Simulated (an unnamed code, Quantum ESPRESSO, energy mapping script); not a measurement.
# MnSe: energy mapping under PBE+U (3.6 eV), QE, GBRV, part 3 of 3

Aim: the exchange couplings of MnSe from the energies of a few collinear orders, and the ordering temperature that they give.

PBE with U = 3.6 eV on Mn d, ortho-atomic projectors; plane waves, U on orthogonalised atomic orbitals unless named otherwise, collinear spin, no spin–orbit coupling.

So far. Step 8 (Uncompensated ++− start in cell C (6 atoms)): The run ends ferrimagnetic, 62.77 meV a magnetic atom below the parallel order of its cell. Step 9 (Run 7 (parallel; cell D, 6 atoms)): The run ends ferromagnetic. For each magnetic atom its energy differs from the parallel run of the first cell by 0.02 meV, an error that one common reference would have brought in.

The database entry behind the starting cell is an old determination (1938), so it need not match the best structure at ambient conditions.

## Step 10: Order 8: uncompensated ++−, cell D of 6 atoms

Level of this step: PBE with U = 3.6 eV on Mn d, ortho-atomic projectors, GBRV potentials (Quantum ESPRESSO).

This order reverses 6.67 of the 12 neighbours at 4.12 Å, 2.67 of the 6 neighbours at 5.82 Å and 8 of the 24 neighbours at 7.13 Å, counted for an average magnetic atom.

pw.in reads:

```
&control
  calculation = 'scf'
  prefix = 'pw'
  outdir = './tmp/'
  pseudo_dir = './pseudo/'
  verbosity = 'low'
/
&system
  ibrav = 0
  nat = 6
  ntyp = 3
  ecutwfc = 45
  ecutrho = 360
  nbnd = 49
  occupations = 'smearing'
  smearing = 'fd'
  degauss = 0.00367493
  nspin = 2
  starting_magnetization(1) = 0.3000
  starting_magnetization(2) = -0.3000
/
&electrons
  conv_thr = 1.5e-08
  electron_maxstep = 120
  mixing_beta = 0.3
  mixing_mode = 'plain'
/
ATOMIC_SPECIES
  Mn1 54.9380 Mn.upf
  Mn2 54.9380 Mn.upf
  Se 78.9710 Se.upf
CELL_PARAMETERS angstrom
  0.00000000 -2.91000000 -2.91000000
  -5.82000000 0.00000000 0.00000000
  2.91000000 5.82000000 -2.91000000
ATOMIC_POSITIONS crystal
  Mn1 0.66666667 0.66666667 0.33333333
  Mn1 0.33333333 0.33333333 0.66666667
  Mn2 0.00000000 0.00000000 0.00000000
  Se 0.16666667 0.41666667 0.33333333
  Se 0.83333333 0.08333333 0.66666667
  Se 0.50000000 0.75000000 0.00000000
K_POINTS automatic
  6 6 6 0 0 0
HUBBARD {ortho-atomic}
U Mn1-3d 3.6
U Mn2-3d 3.6
```

Command:

```console
$ OMP_NUM_THREADS=1 mpirun -n 4 pw.x -nk 4 -in pw.in > pw.out
```

The log of the run:

```text
[banner, memory and clock lines left out]
Program PWSCF v.7.5 starts
[...]
unit-cell volume          =     997.7617 (a.u.)^3
     number of atoms/cell      =            6
[...]
number of electrons       =        63.00
     number of Kohn-Sham states=           49
     kinetic-energy cutoff     =      45.0000  Ry
     charge density cutoff     =     360.0000  Ry
[...]
The total energy is F=E-TS. E is the sum of the following terms:
     one-electron contribution =    -489.96010124 Ry
     hartree contribution      =     260.60390310 Ry
     xc contribution           =    -169.45020900 Ry
     ewald contribution        =    -365.78623925 Ry
     Hubbard energy            =       0.13445703 Ry
     total magnetization       =     5.00 Bohr mag/cell
     absolute magnetization    =    14.51 Bohr mag/cell
     convergence has been achieved in  12 iterations
[key lines of the parts left out:]
!    total energy              =    -764.45818937 Ry
the Fermi energy is     7.2511 ev
```

The run ends ferrimagnetic, 77.86 meV a magnetic atom below the parallel order of its cell.

## Step 11: Mapping onto a Heisenberg model

Each energy difference is a sum of couplings weighted by the pairs that the order reverses. A few near shells are fitted to the differences by least squares. Energies are those extrapolated to zero occupation width, not the free energies F.

Energies from the parallel order of the same cell:

```csv
order,atoms,energy (meV a magnetic atom),moments (μB),moments kept as typed,"opposed neighbours at 4.12, 5.82, 7.13 Å"
parallel in cell A,4,0.00,4.42,yes,"0, 0, 0"
compensated +− in cell A,4,-69.95,4.35,yes,"6, 6, 12"
parallel in cell B,4,0.00,4.42,yes,"0, 0, 0"
compensated +− in cell B,4,-90.99,4.34,yes,"8, 0, 16"
parallel in cell C,6,0.00,4.42,yes,"0, 0, 0"
uncompensated ++− in cell C,6,-62.77,4.33 to 4.37,yes,"5.33, 1.33, 16"
parallel in cell D,6,0.00,4.42,yes,"0, 0, 0"
uncompensated ++− in cell D,6,-77.86,4.31 to 4.37,yes,"6.67, 2.67, 8"
```

The Heisenberg fit (each pair counts twice, positive J is ferromagnetic):

```csv
pair,distance (Å),neighbours,J (meV)
Mn–Mn,4.12,12,-5.69
Mn–Mn,5.82,6,-0.136
Mn–Mn,7.13,24,-0.0271
```

Adding the shell at 8.23 Å gives -5.6, -0.14, -0.037 and -0.13 meV and a mean-field temperature of 173 K, an exact solve that tests nothing.

In mean field these couplings order at 172 K, and give a Curie–Weiss temperature of -539 K.

## Step 12: Finite temperature

Mean field ignores fluctuations and overstates the ordering temperature, so the model is also sampled. The heat capacity peaks where order sets in.

Classical unit spins with these couplings on 8×8×4 copies of a cell that holds the lowest order (512 spins), heat-bath sweeps, cooled from random directions, 1009 sweeps to settle and 3027 measured at each temperature, averaged over 4 runs.

```csv
T (K),order along the lowest pattern,net moment,heat capacity (k_B a spin)
20.7,0.20,0.01,1.03
35.3,0.22,0.01,1.11
57.4,0.21,0.01,1.77
72.0,0.12,0.01,1.09
86.7,0.09,0.01,0.87
109,0.08,0.02,0.68
123,0.07,0.02,0.59
138,0.07,0.02,0.50
153,0.06,0.02,0.45
175,0.06,0.02,0.37
189,0.06,0.02,0.32
```

The smoothed heat capacity peaks at 55.3 K. The order column follows one pattern alone; equivalent domains or another pattern share the rest.

## Step 13: Outcome

| Property | Result |
| --- | --- |
| lowest order tried | compensated +− in cell B |
| largest fitted value, Mn–Mn at 4.12 Å | -5.69 meV |
| ordering temperature, mean field | 172 K |
| heat-capacity peak, Monte Carlo | 55.3 K |

What this shows: Of the orders tried, MnSe prefers the order “compensated +− in cell B” under PBE+U (3.6 eV), QE, GBRV, with 8 of 12 neighbours at 4.12 Å, 0 of 6 neighbours at 5.82 Å and 16 of 24 neighbours at 7.13 Å opposed, and the heat capacity of the fitted model peaks near 55 K (Monte Carlo, classical spins). The model's best pattern is not among the orders that were run. The largest fitted coupling is the Mn–Mn pair at 4.12 Å, antiferromagnetic at -5.7 meV, across a ligand at about 109°. The orders also reverse pairs at 8.23 Å, which are not fitted, so the fitted values hold their part too. With 4 differences for 3 couplings the fit misses by 0.87 meV at most, a small part of the spread. In the fitted orders moments change by up to 2.4 % against the parallel run of the same cell, so their size stays put. Monte Carlo puts the peak at 0.32 of the mean-field temperature, low enough to point to frustration or weakly coupled layers or chains. In tests on simple cubic and body-centred models such peaks lay 5 to 6 % under the bulk value. On cooling, the order along the one computed pattern stays at or under 0.26: the model settles in an equivalent domain, a degenerate mixture or another order. The Curie–Weiss temperature is 9.8 times the peak temperature in size, a mark of frustration. The parallel order holds 5 μB a magnetic atom, spin 2.5; the common factor (S+1)/S would raise the classical 55.3 K to 77.4 K, a correction that often overshoots.

1 further run of the session is left out of this account and of its counts and ranges: runs hit by known faults of a program or its files, repeats, responses too ill-conditioned to give a U, cells squeezed past sense, harmless faults, or fits whose shells could not be counted again from the structure.

[Logs and program files are shortened in this print: banners, set-up blocks, solver, clock and traceback lines can be left out without a mark of their own.]

[Logs are printed without paths, hosts, clocks, repeated set-up lines and the standing remarks that a program may print on its own settings, such as how far it seeks lower states.]

[Hosts, paths, dates, database ids (printed as entryN), source tags and the programs' standing remarks are cut or masked in the printed files.]

[Where a cell is said to come from a database of computed structures, the database is the Materials Project.]
